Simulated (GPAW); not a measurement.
# Calculated records

```
Dielectric function and optical constants of AlP
1.0
     0.00000    2.72550    2.72550
     2.72550    0.00000    2.72550
     2.72550    2.72550    0.00000
P Al
1 1
Direct
  0.75000 0.75000 0.75000
  0.00000 0.00000 0.00000
# method: DFT, LDA, plane-wave PAW (GPAW data sets), scalar-relativistic, RPA, optical limit (and 2 further levels or steps)
# program: GPAW 26.7.0
# settings of one run: response mesh 16×16×16, line width 0.15 eV, local field cutoff 50 eV, cutoff 450 eV, RPA kernel
# cost: 3 runs, 68 s in all on 1 thread of Arm Neoverse V1, shared host (the runs of this entry)
# notes: The database entry behind the starting cell differs from later determinations by our own check (0.1 to 0.3 % short, probably kX units). Excitons and phonon-assisted transitions are missing; LDA gaps are as a rule too small, which pulls the onset down and ε∞ up. Distinct maxima of Im ε, read by a parabola through the highest points, lie at 4.36 eV (23) and 5.50 eV (12).
# electronic dielectric constant ε∞, mean over x, y and z (by symmetry where fewer were run) (RPA): 7.97
# main peak of Im epsilon, first axis: 4.36 eV
# centre of weight of the strongest loss peak in the window, first axis: 16.6 eV
```

[Machine, clock and banner lines and Python warnings are left out of the logs.]

[Logs are printed without paths, hosts, clocks, repeated set-up lines and the standing remarks that a program may print on its own settings, such as how far it seeks lower states.]

[Hosts, paths, dates, database ids (printed as entryN), source tags and the programs' standing remarks are cut or masked in the printed files.]
